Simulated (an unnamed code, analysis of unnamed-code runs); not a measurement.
# Ga2O3 (R-3c):H_i (bond centre, by O), thermodynamic levels from a 80-atom cell

Aim: at which Fermi levels does H_i (bond centre, by O) in Ga2O3 (R-3c) change its charge? The model is a cell of 80 host atoms with 1 H put in.

Method: place-levels on PBE runs: charge-transition levels and formation energies with image-charge correction and potential alignment at the atomic sites; PAW set soft_1, in the unnamed code.

## Step 1: Set-up

The cell holds 81 atoms: 32 Ga, 48 O and 1 H. Its edges and angles: a = 10.798 Å, b = 10.798 Å, c = 10.798 Å, α = 55.9°, β = 55.9°, γ = 55.9°. It derives from Ga2O3 (space group R-3c). Nearest the centre at fractional (0.526, 0.352, 0.451): H81 at 0.00 Å, Ga1 at 0.98 Å, O48 at 0.98 Å, O15 at 2.25 Å, O47 at 2.32 Å, O29 at 2.37 Å, O20 at 2.37 Å, Ga53 at 2.39 Å.

Structure file:

```xyz
81
Lattice="5.0580 2.9202 9.0826 -5.0580 2.9202 9.0826 0.0000 -5.8404 9.0826" Properties=species:S:1:pos:R:3 pbc="T T T"
Ga    0.0000    0.0000   11.6599
Ga    0.0000    0.0000    8.7760
Ga    0.0000    0.0000    1.9640
Ga    0.0000    0.0000    4.8480
O     0.7665    1.5925    5.6766
O     0.9959   -1.4601    5.6766
O    -1.7624   -0.1324    5.6766
O    -0.7665   -1.5925    7.9473
O     1.7624    0.1324    7.9473
O    -0.9959    1.4601    7.9473
Ga    0.0000   -2.9202   16.2012
Ga    0.0000   -2.9202   13.3173
Ga    0.0000   -2.9202    6.5053
Ga    0.0000   -2.9202    9.3893
O     0.7665   -1.3277   10.2179
O     0.9959   -4.3803   10.2179
O    -1.7624   -3.0526   10.2179
O    -0.7665   -4.5127   12.4886
O     1.7624   -2.7878   12.4886
O    -0.9959   -1.4601   12.4886
Ga   -2.5290    1.4601   16.2012
Ga   -2.5290    1.4601   13.3173
Ga   -2.5290    1.4601    6.5053
Ga   -2.5290    1.4601    9.3893
O    -1.7624    3.0526   10.2179
O    -1.5331    0.0000   10.2179
O    -4.2914    1.3277   10.2179
O    -3.2955   -0.1324   12.4886
O    -0.7665    1.5925   12.4886
O    -3.5249    2.9202   12.4886
Ga   -2.5290   -1.4601   20.7425
Ga   -2.5290   -1.4601   17.8586
Ga   -2.5290   -1.4601   11.0466
Ga   -2.5290   -1.4601   13.9306
O    -1.7624    0.1324   14.7593
O    -1.5331   -2.9202   14.7593
O    -4.2914   -1.5925   14.7593
O    -3.2955   -3.0526   17.0299
O    -0.7665   -1.3277   17.0299
O    -3.5249    0.0000   17.0299
Ga    2.5290    1.4601   16.2012
Ga    2.5290    1.4601   13.3173
Ga    2.5290    1.4601    6.5053
Ga    2.5290    1.4601    9.3893
O     3.2955    3.0526   10.2179
O     3.5249    0.0000   10.2179
O     0.7665    1.3277   10.2179
O     1.7624   -0.1324   12.4886
O     4.2914    1.5925   12.4886
O     1.5331    2.9202   12.4886
Ga    2.5290   -1.4601   20.7425
Ga    2.5290   -1.4601   17.8586
Ga    2.5290   -1.4601   11.0466
Ga    2.5290   -1.4601   13.9306
O     3.2955    0.1324   14.7593
O     3.5249   -2.9202   14.7593
O     0.7665   -1.5925   14.7593
O     1.7624   -3.0526   17.0299
O     4.2914   -1.3277   17.0299
O     1.5331    0.0000   17.0299
Ga    0.0000    2.9202   20.7425
Ga    0.0000    2.9202   17.8586
Ga    0.0000    2.9202   11.0466
Ga    0.0000    2.9202   13.9306
O     0.7665    4.5127   14.7593
O     0.9959    1.4601   14.7593
O    -1.7624    2.7878   14.7593
O    -0.7665    1.3277   17.0299
O     1.7624    3.0526   17.0299
O    -0.9959    4.3803   17.0299
Ga    0.0000    0.0000   25.2838
Ga    0.0000    0.0000   22.3999
Ga    0.0000    0.0000   15.5879
Ga    0.0000    0.0000   18.4719
O     0.7665    1.5925   19.3006
O     0.9959   -1.4601   19.3006
O    -1.7624   -0.1324   19.3006
O    -0.7665   -1.5925   21.5712
O     1.7624    0.1324   21.5712
O    -0.9959    1.4601   21.5712
H     0.8811   -0.0661   12.0725
```

Screening for the image-charge correction: ε∞ = (4.48, 4.48, 4.34), ε0 = (13.08, 13.08, 18.82), from a response run on this crystal (DFPT, PBEsol) at that run's own cell.

The cell's shortest repeat is 10.1 Å.

## Step 2: Charge states

Levels follow from differences of total energies between charge states, each relaxed by itself.

Each atom starts 0.05 Å or so off its site in a random direction. Forces are taken at the zone centre alone. The cell holds 1 electron fewer than the neutral one, with a uniform background that keeps it neutral on the whole.

The sampling was tested on the host first: at the k-points planned (1x1x1 Gamma-centred) its energy lies 0.012 eV an atom from the dense-mesh value, under the bound of 0.02 eV set for this test; that bounds the host's error, not the defect's.

One of the inputs; charge, spin and start change from state to state.

Input file qp1.relax_smeared/input.yaml:

```yaml
crystal:
  lattice:
    - [2.52897545, 1.46010467, 4.54130801]
    - [-2.52897545, 1.46010467, 4.54130801]
    - [0.0, -2.92020929, 4.54130802]
  atoms:
    - { symbol: Ga, position: [0.85584135, 0.85584135, 0.85584135] }
    - { symbol: Ga, position: [0.64415865, 0.64415865, 0.64415865] }
    - { symbol: Ga, position: [0.14415865, 0.14415865, 0.14415865] }
    - { symbol: Ga, position: [0.35584135, 0.35584135, 0.35584135] }
    - { symbol: O, position: [0.75, 0.44690031, 0.05309969] }
    - { symbol: O, position: [0.44690031, 0.05309969, 0.75] }
    - { symbol: O, position: [0.05309969, 0.75, 0.44690031] }
    - { symbol: O, position: [0.25, 0.55309969, 0.94690031] }
    - { symbol: O, position: [0.94690031, 0.25, 0.55309969] }
    - { symbol: O, position: [0.55309969, 0.94690031, 0.25] }
  supercell: [2, 2, 2]
  defects:
    - { interstitial: { symbol: H, position: [0.526396, 0.352188, 0.450605] } }
total_charge: 1
basis:
  ecutwfc: 420
  xc_grid: 2
hamiltonian:
  xc: pbe
  pseudopotentials: { kind: paw, paw: { folder: soft_1 } }
kpoints:
  mp_grid: { grid: [1, 1, 1] }
scf:
  occupations: { method: fermi_dirac, width: 0.01 }
  max_iter: 80
output:
  forces: true
  charged_corrections:
    epsilon: [4.48, 4.48, 4.34]
    static_epsilon: [13.08, 13.08, 18.82]
relax:
  f_tol: 0.01
  max_steps: 80
  random_displacement: { amplitude: 0.05, seed: 1952 }
checkpoint:
  write: "../qp1.relax_smeared.run"
  compress: false
  write_wavefunctions: true
  write_every: 100000
```

The run is started by

```bash
dft run input.yaml --threads 4 --pin off --max-ram 11304MiB --backend cpu --events-out ev --progress --plain --runs-dir out
```

The run of this state that the levels use, under PBE:

Input file qp1.point/input.yaml:

```yaml
crystal:
  checkpoint: "../qp1.relax_smeared.run"
  host: checkpoint
total_charge: 1
basis:
  ecutwfc: 420
  xc_grid: 2
hamiltonian:
  xc: pbe
  pseudopotentials: { kind: paw, paw: { folder: soft_1 } }
kpoints:
  mp_grid: { grid: [1, 1, 1] }
scf:
  occupations: { method: fermi_dirac, width: 0.01 }
  max_iter: 80
output:
  forces: true
  eigenvalues: true
  charged_corrections:
    epsilon: [4.48, 4.48, 4.34]
    static_epsilon: [13.08, 13.08, 18.82]
    defect_position: [0.526396, 0.352188, 0.450605]
  eigenstates: { localisation: true }
  populations: true
  band_densities: [{ bands: [v1, v1] }, { bands: [c1, c1] }]
  write_density: true
  write_potential: true
  volumetric_format: npy
  elf: true
checkpoint:
  read: "../qp1.relax_smeared.run"
  write: "../qp1.point.run"
  compress: false
  write_wavefunctions: false
  write_every: 100000
```

Relaxations under PBE at the zone centre alone; times on 4 threads of Arm Neoverse V2, shared host:

```
charge  moment (μB)  occupations    outcome  steps  largest displacement against the far atoms (Å)     time
     0            1  fermi-dirac  converged     16                                            1.31  4.6 min
    +1            0  fermi-dirac  converged     17                                            1.32  2.8 min
```

Single points under PBE at the zone centre alone; times on 4 threads of Arm Neoverse V2, shared host:

```
charge  moment (μB)  occupations    outcome  time
     0            1  fermi-dirac  converged  30 s
    +1            0  fermi-dirac  converged  11 s
```

Distances (Å) from H81 to the nearest atoms after relaxation with PBE:

```
charge  moment (μB)      1.      2.       3.       4.      5.       6.
     0            1  O 1.00  O 1.76  Ga 2.13  Ga 2.23  O 2.31  Ga 2.40
    +1            0  O 1.00  O 1.76  Ga 2.13  Ga 2.23  O 2.31  Ga 2.40
```

## Step 3: Levels against the band edges, PBE

A charged cell interacts with its images and the background, and its potential has another zero than the host's. place-levels removes the first by a point-charge model, screened by the static dielectric constant since the ions have relaxed around the charge, and the second by comparing potentials at atoms far from the defect.

The host is a run of the defect-free crystal in the same cutoffs, grids and k-points, so that basis and sampling errors cancel in part in the differences. Its band edges come from a run of the primitive cell that searches the zone for them. Chemical potentials are energies per atom of H (H2 molecule), run with the same functional and cutoff.

Input file levels.point.yaml:

```yaml
host:
  run: host.point.run
  levels_from: { run: edges.point.run }
states: [q0_M1.point.run, qp1.point.run]
geometry_from:
  q0_M1.point.run: q0_M1.relax_smeared.run
  qp1.point.run: qp1.relax_smeared.run
  host.point.run: host.relax.run
chemical_potentials:
  H:
    energy: -15.871965
    dataset: "<sha256 of the dataset>"
epsilon: [4.48, 4.48, 4.34]
static_epsilon: [13.08, 13.08, 18.82]
vertical:
  - { from: qp1.point.run, to: qp1.point_neutral.run }
```

The run is started by

```bash
dft place-levels levels.point.yaml -- --threads 4 --pin off --max-ram 11304MiB
```

Numbers of over 12 decimals in the logs are rounded to 6 here.

Log:

```text
[... repeated set-up lines and file paths are left out, and long positions are rounded to six places ...]
(+1/0) 2.248 eV above the valence edge, 0.157 eV under the conduction edge
formation energy of charge +1: -1.589 eV with the Fermi level at the valence edge
formation energy of charge 0: +0.659 eV with the Fermi level at the valence edge
vertical +1 to 0: no energy, since no alignment is typed
  the change from vertical[0].from (qp1.point.run) to vertical[0].to (qp1.point_neutral.run): by its potential at epsilon [4.48, 4.48, 4.34] it is spread over the cell along a vector, with an rms radius of about 6.8 Å (4.0 3.9 3.9 Å across the planes of the [...]
  edges by pbe of host.levels_from (edges.point.run), its mesh sampled to repeats of 35.41 Å (the valence edge +0.130 eV and the conduction edge -0.005 eV from those of the host's own run), gap 2.404 eV; the host is sampled to repeats of 10.12 Å
  the defect's cells are sampled to repeats of 10.12 Å, like sampling
  charge +1: -148343.9439 eV with its correction of +0.158 eV, at epsilon [13.08, 13.08, 18.82], aligned at sites: +0.0064 eV, mean over 27 atomic sites at or beyond 5.06 Å from the defect at [0.5264, 0.3522, 0.4506], with +0.000000 for the charge's moments [...]
  charge 0: +0.000 eV for its dipole among its images, +0.000 omitted
  of states[1] (qp1.point.run): it parts from the run at its places by a charge that spreads by about 4 Å along one vector (1.4 Å or more is wide), by its potential at epsilon [4.48, 4.48, 4.34], taken for that of held ions (one typed too small widens it), [...]
  of states[0] (q0_M1.point.run): its only k-point is the zone centre, where a defect's energies can be off by tenths of an eV or more: see "From the zone centre to a mesh" in the quickstart; [...]
  of vertical[0].from (qp1.point.run): its only k-point is the zone centre, where a defect's energies can be off by tenths of an eV or more: see "From the zone centre to a mesh" in the quickstart; [...]
  of vertical[0].to (qp1.point_neutral.run): its only k-point is the zone centre, where a defect's energies can be off by tenths of an eV or more: see "From the zone centre to a mesh" in the quickstart; [...]
```

Wall time 0.25 s (4 threads of Arm Neoverse V2, shared host).

Levels between the charges placed, in eV above the valence top:

```
     gap (eV)  (+1/0)
PBE      2.40    2.25
```

Corrections by state:

```
charge  moment (μB)  image terms and alignment (eV)  band filling (eV)                                  ε used  over the lowest of its charge, as the program ranks them, band filling apart (eV)
    +1          0.0                           0.158                  -  principal values (13.08, 13.08, 18.82)                                                                              0.000
     0          1.0                           0.000                  -                                       -                                                                              0.000
```

The charged structures listed were also run neutral, and place-levels reads from each pair, by the potential or the spins, how wide the charge is by which they differ; that can be the carrier of either run.

```
charge  rms radius (Å)  spread where it is widest against the cell (Å)  wide from (Å)  reading
    +1             6.8                                            4.03           1.44     wide
```

The neutral runs of these pairs need not share the spin of the lowest neutral state, and very wide values only mean spread over the cell.

From the program's caveats on the states, each cut to its opening words:

- charge +1: it parts from the run at its places by a charge that spreads by about 4 Å along one vector (1.4 Å or more is wide), by its potential at epsilon [4.48, 4.48, [...]
- charge +1, 0 (1 μB): its only k-point is the zone centre, where a defect's energies can be off by tenths of an eV or more
- charge +1, 0 (1 μB): its displacements don't fall off away from the defect: farther atoms stand 0.02 Å off the host's places
- charge 0 (1 μB): flagged: stability check not made

The host's formation energy from the elements is -1.791 eV per atom; it sets how far the chemical potentials can move.

Limit set by the element alone; other compounds of these elements are not counted. Chemical potentials from the elements' reference states: Ga 0.00 eV, O -2.99 eV, H 0.00 eV. Formation energy by charge state (Ga-rich; gap 2.40 eV):

```
charge  at valence top (eV)  at conduction bottom (eV)  correction included (eV)
    +1                -1.59                       0.82                      0.16
     0                 0.66                       0.66                      0.00
```

Fermi level (eV), lowest formation energy (eV) and a bar from the least value:
```
     0.00      -1.59 
     0.22      -1.37 ###
     0.44      -1.15 ######
     0.66      -0.93 #########
     0.87      -0.72 ############
     1.09      -0.50 ###############
     1.31      -0.28 ##################
     1.53      -0.06 ####################
     1.75       0.16 #######################
     1.97       0.38 ##########################
     2.19       0.60 #############################
     2.40       0.66 ##############################
```

Limit set by the element alone; other compounds of these elements are not counted. Chemical potentials from the elements' reference states: O 0.00 eV, Ga -4.48 eV, H 0.00 eV. Formation energies (O-rich), with the Fermi level at the valence top and at the conduction bottom (gap 2.40 eV):

```
charge  at valence top (eV)  at conduction bottom (eV)  correction included (eV)
    +1                -1.59                       0.82                      0.16
     0                 0.66                       0.66                      0.00
```

(Fermi level (eV), lowest formation energy (eV)): (0.00, -1.59), (0.22, -1.37), (0.44, -1.15), (0.66, -0.93), (0.87, -0.72), (1.09, -0.50), (1.31, -0.28), (1.53, -0.06), (1.75, 0.16), (1.97, 0.38), (2.19, 0.60), (2.40, 0.66)

## Step 4: What a wrong or other choice does

The levels are placed again with one choice changed, to see how much they rest on it.

levels.try0.yaml is levels.point.yaml with these lines changed:

```diff
-epsilon: [4.48, 4.48, 4.34]
-static_epsilon: [13.08, 13.08, 18.82]
+epsilon: 1.0001
+static_epsilon: 1.0001
```

The run is started by

```bash
dft place-levels levels.try0.yaml -- --threads 4 --pin off --max-ram 11304MiB
```

Log:

```text
(+1/0) 0.899 eV above the valence edge, 1.505 eV under the conduction edge
formation energy of charge +1: -0.240 eV with the Fermi level at the valence edge
formation energy of charge 0: +0.659 eV with the Fermi level at the valence edge
vertical +1 to 0: no energy, since no alignment is typed
[...]
[... the lines on each state left out ...]
```

Run time: 0.26 s. Hardware: 4 threads of Arm Neoverse V2, shared host.

The change: no screening of the image charge.

Levels in eV above the valence top; the changed ones are not the defect's:

```
           gap (eV)  (+1/0)
  changed      2.40    0.90
as set up      2.40    2.25
```

The largest shift is 1.35 eV.

## Step 5: What a wrong or other choice does

The levels are placed again with one choice changed, to see how much they rest on it.

levels.try1.yaml is levels.point.yaml with these lines changed:

```diff
-epsilon: [4.48, 4.48, 4.34]
-static_epsilon: [13.08, 13.08, 18.82]
+epsilon: 500.0
+static_epsilon: 500.0
```

The run is started by

```bash
dft place-levels levels.try1.yaml -- --threads 4 --pin off --max-ram 11304MiB
```

Log:

```text
(+1/0) 2.345 eV above the valence edge, 0.059 eV under the conduction edge
formation energy of charge +1: -1.687 eV with the Fermi level at the valence edge
formation energy of charge 0: +0.659 eV with the Fermi level at the valence edge
vertical +1 to 0: no energy, since no alignment is typed
[...]
[... the lines on each state left out ...]
```

Wall time 0.25 s (4 threads of Arm Neoverse V2, shared host).

The change: a very large dielectric constant, which removes the point-charge term and changes the alignment.

Levels in eV above the valence top; the changed ones are not the defect's:

```
           gap (eV)  (+1/0)
  changed      2.40    2.35
as set up      2.40    2.25
```

The largest shift is 0.10 eV.

## Step 6: Results

| Property | Result |
| --- | --- |
| gap of the host | 2.40 eV (PBE) |
| level (plus 1/0) | 2.25 eV above the valence top |
| lowest of the charges placed, just above the valence top (0.02 eV) | +1 |
| lowest of the charges placed, just below the conduction bottom (0.02 eV) | 0 |
| lowest formation energy at mid-gap of the charges run, Ga-rich | -0.39 eV |
| lowest formation energy at mid-gap of the charges run, O-rich | -0.39 eV |

**Reading.** Of the charges placed (0 and +1), the lowest changes at 2.25 eV (+1/0) above the valence top, in a gap of 2.40 eV. (+1/0) lies nearer to a band edge than the share of the finite-size correction in it (0.16 eV), and that correction holds for a localised charge alone. Charges above +1 and below 0 were not placed, so these runs say nothing of levels that involve them. States placed: +1 at 0 μB; 0 at 1 μB. Other spin states or structures, where not listed, weren't placed. At charge 0 and +1 the atom put in ends up to 1.3 Å from its starting place, so the name tells the start alone and the levels can join different sites. H is taken at its element; compounds, which aren't counted here, bound the chemical potentials and would shift these formation energies. What this leaves open: sampling at the zone centre alone can move energies of charged and open-shell states by tenths of an eV or more in cells of this size; PBE makes the gap too small and tends to spread out bound carriers; where a gas molecule sets a chemical potential or the host's formation energy, its binding is uncorrected.

[Logs are printed without paths, hosts, clocks, repeated set-up lines and the standing remarks that a program may print on its own settings, such as how far it seeks lower states.]

[Hosts, paths, dates, database ids (printed as entryN), source tags and the programs' standing remarks are cut or masked in the printed files.]

[Where a table of states has a column of steps, it counts the stored structures, which are thinned; the runs took as many ionic steps or more.]

[A defect's name tells the site on which it was built; relaxed atoms can leave that site.]

[For some hosts the program warned that the k-mesh of the response run may be too coarse for force constants and the static dielectric constant; such warnings are not shown here.]
